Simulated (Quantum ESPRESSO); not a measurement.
# Calculated records

**How KF (Fm-3m) screens a charge (Quantum ESPRESSO)**

Symmetry: Fm-3m, No. 225, cubic system. Conventional cell: a = 5.253 Å, b = 5.253 Å, c = 5.253 Å, α = 90.00°, β = 90.00°, γ = 90.00°. K has 6 F at 2.63 Å nearest. F has 6 K at 2.63 Å nearest. Farther neighbours and most contacts between anions are not listed.

```xyz
2
Lattice="0.0000 2.6266 2.6266 2.6266 0.0000 2.6266 2.6266 2.6266 0.0000" Properties=species:S:1:pos:R:3 pbc="T T T"
K     0.0000    0.0000    0.0000
F     2.6266    2.6266    2.6266
```

* method: Quantum ESPRESSO plane-wave DFT, PBEsol, GBRV 1.5 PBEsol potentials; DFPT dielectric tensors, Born charges and zone-centre modes of the host (and 1 further level or step)
* program: Quantum ESPRESSO 7.5
* settings of one run: pp set GBRV 1.5 PBEsol, k points 8x8x8 Gamma-centred, cutoff 544.228 eV, 12 bands, potential files K: k_pbesol_v1.4.uspp.F.UPF, F: f_pbesol_v1.4.uspp.F.UPF, valence K: 9.0, F: 7.0 e, potential kinds K: us, F: us, cell from relaxed with Quantum ESPRESSO at this level in an earlier run
* cost: 2 runs, 65 s in all on 4 MPI ranks of Arm Neoverse V1, shared host (the runs of this entry)
* electronic dielectric constant, mean: 2.04
* static dielectric constant, mean: 5.68
* lowest optical mode: 194 cm⁻¹
* highest optical mode without the long-range field: 194 cm⁻¹

The electrons alone screen by 2.04 on average and the ions raise this to 5.68, so the ions give 64 % of the static constant. All optical modes are real, so the cell is stable against zone-centre distortions; other wavevectors weren't tested.

[Logs are printed without paths, hosts, clocks, repeated set-up lines and the standing remarks that a program may print on its own settings, such as how far it seeks lower states.]

[Hosts, paths, dates, database ids (printed as entryN), source tags and the programs' standing remarks are cut or masked in the printed files.]
